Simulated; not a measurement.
**Charge state +3 of Al_i (4-fold void) in AlN (F-43m)**

One charge state (+3) of a self-interstitial in AlN (F-43m), run in a cell of 54 host atoms with 1 Al put in.

Method: plane-wave PAW DFT, r2SCAN; relaxation and single points of a defect supercell at fixed charge in a uniform background.

### 1. Set-up

The cell holds 55 atoms: 28 Al and 27 N. Cell: a = 9.269 Å, b = 9.269 Å, c = 9.269 Å, α = 60.0°, β = 60.0°, γ = 60.0°. It derives from AlN (space group F-43m). Nearest the centre at fractional (0.250, 0.917, 0.250): Al55 at 0.00 Å, Al21 at 1.89 Å, Al19 at 1.89 Å, Al3 at 1.89 Å, Al33 at 1.89 Å, N20 at 2.18 Å, N4 at 2.18 Å, N2 at 2.18 Å. The cell carries charge +3.

Structure file:

```xyz
55
Lattice="0.0000 6.5542 6.5542 6.5542 0.0000 6.5542 6.5542 6.5542 0.0000" Properties=species:S:1:pos:R:3 pbc="T T T"
Al    0.0000    0.0000    0.0000
N     1.0924    1.0924    1.0924
Al    2.1847    2.1847    0.0000
N     3.2771    3.2771    1.0924
Al    4.3695    4.3695    0.0000
N     5.4618    5.4618    1.0924
Al    2.1847    0.0000    2.1847
N     3.2771    1.0924    3.2771
Al    4.3695    2.1847    2.1847
N     5.4618    3.2771    3.2771
Al    6.5542    4.3695    2.1847
N     7.6466    5.4618    3.2771
Al    4.3695    0.0000    4.3695
N     5.4618    1.0924    5.4618
Al    6.5542    2.1847    4.3695
N     7.6466    3.2771    5.4618
Al    8.7389    4.3695    4.3695
N     9.8313    5.4618    5.4618
Al    0.0000    2.1847    2.1847
N     1.0924    3.2771    3.2771
Al    2.1847    4.3695    2.1847
N     3.2771    5.4618    3.2771
Al    4.3695    6.5542    2.1847
N     5.4618    7.6466    3.2771
Al    2.1847    2.1847    4.3695
N     3.2771    3.2771    5.4618
Al    4.3695    4.3695    4.3695
N     5.4618    5.4618    5.4618
Al    6.5542    6.5542    4.3695
N     7.6466    7.6466    5.4618
Al    4.3695    2.1847    6.5542
N     5.4618    3.2771    7.6466
Al    6.5542    4.3695    6.5542
N     7.6466    5.4618    7.6466
Al    8.7389    6.5542    6.5542
N     9.8313    7.6466    7.6466
Al    0.0000    4.3695    4.3695
N     1.0924    5.4618    5.4618
Al    2.1847    6.5542    4.3695
N     3.2771    7.6466    5.4618
Al    4.3695    8.7389    4.3695
N     5.4618    9.8313    5.4618
Al    2.1847    4.3695    6.5542
N     3.2771    5.4618    7.6466
Al    4.3695    6.5542    6.5542
N     5.4618    7.6466    7.6466
Al    6.5542    8.7389    6.5542
N     7.6466    9.8313    7.6466
Al    4.3695    4.3695    8.7389
N     5.4618    5.4618    9.8313
Al    6.5542    6.5542    8.7389
N     7.6466    7.6466    9.8313
Al    8.7389    8.7389    8.7389
N     9.8313    9.8313    9.8313
Al    7.6466    3.2771    7.6466
```

Known beforehand: the electronic dielectric constant, 4.64, and the static one, 8.51, computed on the host (DFPT, PBEsol, on the r2SCAN cell), and a cell off the functional's own equilibrium shifts the ionic part.

The cell's shortest repeat is 9.3 Å.

### 2. Relaxing the atoms, r2SCAN

Each atom starts 0.05 Å or so off its site in a random direction: a symmetric start keeps its symmetry, and would miss off-centre moves and Jahn–Teller distortions. Forces are taken at one point at (¼, ¼, ¼). The cell holds 3 electrons fewer than the neutral one, with a uniform background that keeps it neutral on the whole.

The input, qp3.relax/input.yaml:

```yaml
crystal:
  lattice:
    - [0.0, 2.18472995, 2.18472995]
    - [2.18472995, 0.0, 2.18472995]
    - [2.18472995, 2.18472995, 0.0]
  atoms:
    - { symbol: Al, position: [0.0, 0.0, 0.0] }
    - { symbol: "N", position: [0.25, 0.25, 0.25] }
  supercell: [3, 3, 3]
  defects: [{ interstitial: { symbol: Al, position: [0.25, 0.916667, 0.25] } }]
total_charge: 3
basis:
  ecutwfc: 500
  xc_grid: 2
hamiltonian:
  xc: r2scan
  pseudopotentials: { kind: paw, paw: { folder: soft_1 } }
kpoints:
  mp_grid: { grid: [1, 1, 1], shift: [0.25, 0.25, 0.25] }
scf:
  occupations: { method: fixed }
  max_iter: 100
output:
  forces: true
  charged_corrections: { epsilon: 4.64, static_epsilon: 8.51 }
relax:
  f_tol: 0.02
  max_steps: 80
  random_displacement: { amplitude: 0.05, seed: 7517 }
checkpoint:
  write: "../qp3.relax.run"
  compress: false
  write_wavefunctions: true
  write_every: 100000
```

Launch:

```
dft run input.yaml --threads 4 --pin off --max-ram 7536MiB --backend cpu --events-out ev --progress --plain --runs-dir out
```

Numbers of over 12 decimals in the logs are rounded to 6 here.

Log:

```text
[... repeated set-up lines and file paths are left out, and long positions are rounded to six places ...]
Engine: dft, aarch64-unknown-linux-gnu
Pseudopotentials: kind: paw
Pseudopotential: Al, paw, valence charge 3, recommended cutoff 500 eV (meta_gga), soft_1/Al.paw
Pseudopotential: N, paw, valence charge 5, recommended cutoff 500 eV (meta_gga), soft_1/N.paw
Functional definition: r2SCAN
  parameter k0 = 0.174
  parameter k1 = 0.065
  parameter a1 = 4.9479
  exchange = r2scan_x(k0 = k0, k1 = k1, a1 = a1)
  correlation = r2scan_c
Crystal: 55 atoms, lattice volume = 563.102 Å³
Basis set: ecut = 500 eV, 14331 PW (Γ), exchange–correlation on 144×144×144 points (8 copies of the dense FFT grid, shifted against one another)
Bands: 163, of which v1, the nominal top of the filled ones, is band 108 counted from 1 (107 counted from 0)
Symmetry: 1 space group operations
k-points: 1
Non-local potential: Al, projectors of the file, l = 0: 2, l = 1: 2, l = 2: 1
Non-local potential: N, projectors of the file, l = 0: 2, l = 1: 2, l = 2: 1
PAW form: soft (Blöchl's): semilocal exchange-correlation on the pseudo side does not see the compensation charge
PAW frozen core: Al, regenerated for the run's functional (the file was generated under x = pbe(κ = 0.804, μ = 0.219515), c = pbe(β = 0.066725))
PAW frozen core: N, regenerated for the run's functional (the file was generated under x = pbe(κ = 0.804, μ = 0.219515), c = pbe(β = 0.066725))
PAW one-centre angular grid: Al, 302 points (default); XC on 160 Gauss nodes
PAW one-centre angular grid: N, 302 points (default); XC on 160 Gauss nodes
Initial density: superposition of atomic densities (chi_scale 0.1, normalization cell, long waves kept (reshape's long-wave potential 0.15 eV rms))
Initial wavefunctions: pseudopotential atomic-orbital guess
Functional: x = r2scan, c = r2scan; τ floored in thin density (d = 2e-4 eV/Å³)
SCF iter   1: F=—  HF=-25651.820680 eV  |F-HF|=—  |Δ(HF+E_count)|=         —  Δρ=1.48e-1  dr2=1.53e2  dr2_τ=1.59e1  ethr=3.10e-3  ⟨swp⟩=4.0  Hψ=563  notcnv=0  defer=51
preconditioner: auto → Resta (q_TF=auto, 2.326 Å⁻¹)  ε∞=3.3  [insulator: Δε(μ)=3.369 eV  Ē_g=15.213 eV  n_scr=112 (ndim 8)  ℏωp=23.0 eV  f_vac=0.000  ε∞_Penn≈3.3]
SCF iter   2: F=—  HF=-25612.601385 eV  |F-HF|=—  |Δ(HF+E_count)|=    3.92e1  Δρ=4.98e-2  dr2=1.00e1  dr2_τ=3.44e0  ethr=3.10e-3  ⟨swp⟩=3.0  Hψ=328  notcnv=0  defer=51
SCF iter   3: F=—  HF=-25615.038773 eV  |F-HF|=—  |Δ(HF+E_count)|=    2.44e0  Δρ=2.57e-2  dr2=2.50e0  dr2_τ=1.27e-1  ethr=3.10e-3  ⟨swp⟩=3.0  Hψ=256  notcnv=0  defer=51
SCF iter   4: F=—  HF=-25615.315023 eV  |F-HF|=—  |Δ(HF+E_count)|=   2.76e-1  Δρ=2.59e-3  dr2=3.05e-2  dr2_τ=3.69e-3  ethr=1.16e-3  ⟨swp⟩=3.0  Hψ=223  notcnv=0  defer=52
SCF iter   5: F=—  HF=-25615.317457 eV  |F-HF|=—  |Δ(HF+E_count)|=   2.43e-3  Δρ=1.02e-3  dr2=5.44e-3  dr2_τ=8.40e-4  ethr=1.41e-5  ⟨swp⟩=3.0  Hψ=221  notcnv=0  defer=53
SCF iter   6: F=—  HF=-25615.316838 eV  |F-HF|=—  |Δ(HF+E_count)|=   6.20e-4  Δρ=2.97e-4  dr2=4.89e-4  dr2_τ=6.15e-5  ethr=2.52e-6  ⟨swp⟩=2.0  Hψ=268  notcnv=0  defer=53
SCF iter   7: F=—  HF=-25615.316907 eV  |F-HF|=—  |Δ(HF+E_count)|=   6.97e-5  Δρ=6.31e-5  dr2=2.19e-5  dr2_τ=1.99e-6  ethr=2.26e-7  ⟨swp⟩=2.0  Hψ=189  notcnv=0  defer=53
SCF iter   8: F=-25615.316907 eV  HF=-25615.316911 eV  |F-HF|=3.59e-6  |Δ(HF+E_count)|=   3.48e-6  Δρ=3.15e-5  dr2=5.26e-6  dr2_τ=8.64e-7  ethr=4.63e-9  ⟨swp⟩=4.0  Hψ=461  notcnv=0
SCF 1 converged in 8 iterations: F = -25615.316907 eV  dr2 = 5.26e-6
  greatest PAW one-centre occupation: 0.805 electrons in one spin orbital (limit 2), on the N atom at site 33 (counted from 0), in its partial waves of l = 0
relax step   1: F+E_penalty+E_count = -25615.31690714 eV  Δ(F+E_penalty+E_count) = +0.000e0 eV  max|allowed force component| = 1.077e1 eV/Å  Δτ_max = 0.0000 Å  (8 SCF iters, dr2 threshold 1.00e-5 eV, accepted)
[... the SCF cycles and remarks between the steps are left out from here to the last step ...]
relax step   2: F+E_penalty+E_count = -25625.09023517 eV  Δ(F+E_penalty+E_count) = -9.773e0 eV  max|allowed force component| = 4.307e0 eV/Å  Δτ_max = 0.1955 Å  (6 SCF iters, dr2 threshold 1.00e-4 eV, accepted)
relax step   3: F+E_penalty+E_count = -25627.54335112 eV  Δ(F+E_penalty+E_count) = -2.453e0 eV  max|allowed force component| = 7.256e-1 eV/Å  Δτ_max = 0.1310 Å  (6 SCF iters, dr2 threshold 1.00e-4 eV, accepted)
relax step   4: F+E_penalty+E_count = -25627.63476766 eV  Δ(F+E_penalty+E_count) = -9.142e-2 eV  max|allowed force component| = 1.265e-1 eV/Å  Δτ_max = 0.0367 Å  (5 SCF iters, dr2 threshold 3.29e-5 eV, accepted)
relax step   5: F+E_penalty+E_count = -25627.63228124 eV  Δ(F+E_penalty+E_count) = +2.486e-3 eV  max|allowed force component| = 8.267e-2 eV/Å  Δτ_max = 0.0172 Å  (6 SCF iters, dr2 threshold 1.00e-6 eV, rejected (line search))
relax step   6: F+E_penalty+E_count = -25627.63827433 eV  Δ(F+E_penalty+E_count) = -3.507e-3 eV  max|allowed force component| = 4.047e-2 eV/Å  Δτ_max = 0.0082 Å  (6 SCF iters, accepted)
relax step   7: F+E_penalty+E_count = -25627.63841181 eV  Δ(F+E_penalty+E_count) = -1.375e-4 eV  max|allowed force component| = 2.330e-2 eV/Å  Δτ_max = 0.0020 Å  (5 SCF iters, accepted)
SCF iter   1: F=—  HF=-25627.638707 eV  |F-HF|=—  |Δ(HF+E_count)|=         —  Δρ=2.00e-4  dr2=2.43e-4  dr2_τ=5.02e-4  ethr=2.95e-6  ⟨swp⟩=4.0  Hψ=322  notcnv=0  defer=53
SCF iter   2: F=—  HF=-25627.638663 eV  |F-HF|=—  |Δ(HF+E_count)|=   4.41e-5  Δρ=1.09e-4  dr2=6.34e-5  dr2_τ=1.56e-6  ethr=1.12e-7  ⟨swp⟩=2.0  Hψ=272  notcnv=0  defer=52
SCF iter   3: F=—  HF=-25627.638424 eV  |F-HF|=—  |Δ(HF+E_count)|=   2.40e-4  Δρ=3.08e-5  dr2=4.27e-6  dr2_τ=9.89e-7  ethr=2.93e-8  ⟨swp⟩=2.0  Hψ=193  notcnv=0  defer=51
SCF iter   4: F=—  HF=-25627.638423 eV  |F-HF|=—  |Δ(HF+E_count)|=   3.63e-7  Δρ=8.77e-6  dr2=2.90e-7  dr2_τ=2.66e-8  ethr=1.98e-9  ⟨swp⟩=2.0  Hψ=220  notcnv=0  defer=51
SCF iter   5: F=-25627.638423 eV  HF=-25627.638423 eV  |F-HF|=9.50e-10  |Δ(HF+E_count)|=   1.33e-7  Δρ=1.88e-6  dr2=1.98e-8  dr2_τ=2.17e-9  ethr=4.63e-11  ⟨swp⟩=4.0  Hψ=384  notcnv=0
SCF 8 converged in 5 iterations: F = -25627.638423 eV  dr2 = 1.98e-8
relax step   8: F+E_penalty+E_count = -25627.63842339 eV  Δ(F+E_penalty+E_count) = -1.159e-5 eV  max|allowed force component| = 1.402e-2 eV/Å  Δτ_max = 0.0053 Å  (5 SCF iters, accepted)
NSCF: frozen V_eff on 1 k-points
the band table was solved once a step of the walk had ended and its energy, with any forces and stress, was formed, with the checks that follow a solve (959 applications of the Hamiltonian). They found nothing against the state; [...]
iter 1 solved again at ethr=9.16e-12 eV; its pass at ethr=3.10e-3 eV (dr2=1.98e-8 eV) is discarded
SCF iter   1: F=—  HF=-25627.638423 eV  |F-HF|=—  |Δ(HF+E_count)|=         —  Δρ=1.88e-6  dr2=1.98e-8  dr2_τ=2.16e-9  ethr=9.16e-12  ⟨swp⟩=1.0  Hψ=455  notcnv=0
SCF iter   2: F=-25627.638423 eV  HF=-25627.638423 eV  |F-HF|=2.37e-9  |Δ(HF+E_count)|=   1.18e-9  Δρ=1.02e-6  dr2=5.65e-9  dr2_τ=2.98e-10  ethr=9.16e-12  ⟨swp⟩=3.0  Hψ=348  notcnv=0
SCF 9 converged in 2 iterations: F = -25627.638423 eV  dr2 = 5.65e-9
NSCF: frozen V_eff on 1 k-points
the band table was solved once a step of the walk had ended and its energy, with any forces and stress, was formed, with the checks that follow a solve (649 applications of the Hamiltonian). They found nothing against the state; [...]
SCF converged after 2 iterations
Free energy (F): -25627.638423 eV
Harris-Foulkes:  -25627.638423 eV  (|F-HF|=2.37e-9)
Internal energy: -25627.638423 eV  (E = F + TS)
E sigma→0 (E₀):  -25627.638423 eV
Fermi energy:    7.048009 eV
--- Per-component energies (eV) ---
  E_band       = 356.280899
  E_kinetic    = 4262.438022
  E_local      = -5677.107024  (includes V_loc(G=0)·N_el)
  E_nonlocal   = 1180.589371
  E_hartree    = 2133.924480
  E_xc         = -2611.769754
  E_vxc        = -3181.024972  (∫ρ·V_xc dr)
  E_paw        = -16807.770368  (= ΣΔE_a)
  E_vpaw       = -665.648595  (= ΣTr[D̂ρ^β])
  E_aug_tail   = -0.000093  (compensation charges beyond the density's cutoff)
  E_vtau       = 169.185275  (kinetic-family band-sum trace: ∫τ·v_τ [+ j·A + Jᵃ·Aᵃ] dr)
  E_ewald      = -8105.461780
  E_core_change = -2.481276  (= ΣΔE_core)
  E_smearing   = -0.000000  (= −TS)
  E_closure    = 0.000000  (closes the sum)
  E_deformation_potential = 52.920797  (in the stress; not in F)
  Σ components = -25627.638423   (vs F -25627.638423, Δ=0.00e0)
--- Forces (eV/Å), atoms counted from 1 ---
  atom   1  Al    -0.00259729     0.00393025    -0.00316902
  atom   2  N      0.00260500    -0.00004591     0.00490273
  atom   3  Al     0.00994878    -0.00561149    -0.00367513
  atom   4  N      0.00077267     0.00424157     0.00555634
  [... 14 atoms left out ...]
  atom  19  Al     0.00121246     0.00527178     0.00580866
  atom  20  N      0.00291644     0.00151606     0.00035522
  atom  21  Al    -0.01432000    -0.01185562    -0.00679450
  [... 10 atoms left out ...]
  atom  32  N      0.00181704     0.00098788     0.00537191
  atom  33  Al    -0.00698176     0.00957188    -0.00094424
  atom  34  N      0.00264874     0.00103602     0.00503387
  [... 20 atoms left out ...]
  atom  55  Al    -0.00037323     0.00014160    -0.00090287
  max |Σ_I F_I| component: 1.72e-2 eV/Å
--- Charged-cell corrections in eV (Makov–Payne, q = +3.000 e, ε = 8.510) ---
  F (periodic)     = -25627.638423  (uncorrected; the corrections below are reported, never added to it)
  E_corr1          = +2.663250  (monopole, q²α_M/2εL)
  F Makov-Payne    = -25624.975173  (F + E_corr1; no measured alignment; for a localised charge, not one spread in a band: unchecked)
  no potential alignment in this run, which stands beside a crystal: run the host's input off dft write-host-input, and read the two finished runs by dft place-levels (neither reads a slab, a wire or a sheet, whose cell leaves a vacuum)
--- Band table (eV) ---
  k-point 0: bands = ["-9.1102", "-8.2814", "-7.8433", "-7.7702", [... 155 left out ...] "18.3727", "18.6990", "18.7005", "18.9309"]
--- Relaxed structure (8 steps of the walk, 7 accepted, 0 SCFs on fresh bases) ---
  F+E_penalty+E_count = -25627.63842339 eV   max|allowed force component| = 1.402e-2 eV/Å
  atoms:
    - { symbol: Al, position: [-0.001178, -0.002653, -0.000103] }
    - { symbol: N, position: [0.092513, 0.073899, 0.093587] }
    - { symbol: Al, position: [-0.039260, 0.012472, 0.345762] }
    - { symbol: N, position: [0.092572, 0.073847, 0.407096] }
    [... 14 atoms left out ...]
    - { symbol: Al, position: [0.344615, 0.012554, -0.038310] }
    - { symbol: N, position: [0.405970, 0.073830, 0.093712] }
    - { symbol: Al, position: [0.345829, 0.013779, 0.347152] }
    [... 10 atoms left out ...]
    - { symbol: N, position: [0.406026, 0.760368, 0.093615] }
    - { symbol: Al, position: [0.344535, 0.628598, 0.345836] }
    - { symbol: N, position: [0.405946, 0.760473, 0.407112] }
    [... 20 atoms left out ...]
    - { symbol: Al, position: [0.249839, 0.917672, 0.250726] }
```

Wall time 53 s (4 threads of Arm Neoverse V2, shared host); peak memory 1.1 GiB.

The steps of the relaxation:

```
step  energy less that of the first step (eV)  largest force component (eV/Å)
   1                                   0.0000                         10.7729
   2                                  -9.7733                          4.3070
   3                                 -12.2264                          0.7256
   4                                 -12.3179                          0.1265
   5                                 -12.3154                          0.0827
   6                                 -12.3214                          0.0405
   7                                 -12.3215                          0.0233
   8                                 -12.3215                          0.0140
```

Relaxation step 5 was tried and not accepted.

The atoms that moved most (Å, from the sites as typed, ahead of the random displacement, the mean shift of all atoms taken out):

```
atom      dx      dy      dz  length
Al21   0.176   0.176   0.175   0.304
Al19  -0.174  -0.174   0.159   0.293
Al33  -0.172   0.159  -0.174   0.292
 Al3   0.158  -0.173  -0.173   0.291
 N22   0.082   0.082   0.082   0.142
 N32   0.131   0.001   0.001   0.131
  N2   0.001   0.131   0.001   0.131
 N16   0.001   0.001   0.130   0.130
```

The largest force component ends at 0.0140 eV/Å, within the tolerance of 0.02 eV/Å. The energy fell by 12.32 eV, counted from the randomly displaced start.

Neighbours of Al55 at the end:

```
atom  distance (Å)
 N20         2.047
 N34         2.048
  N4         2.049
 N32         2.061
  N2         2.061
 N16         2.062
Al21         2.184
Al19         2.188
Al33         2.188
 Al3         2.188
```

(Continued in part 2 of 2.)

[Logs are printed without paths, hosts, clocks, repeated set-up lines and the standing remarks that a program may print on its own settings, such as how far it seeks lower states.]

[Hosts, paths, dates, database ids (printed as entryN), source tags and the programs' standing remarks are cut or masked in the printed files.]

[A defect's name tells the site on which it was built; relaxed atoms can leave that site.]

[For some hosts the program warned that the k-mesh of the response run may be too coarse for force constants and the static dielectric constant; such warnings are not shown here.]
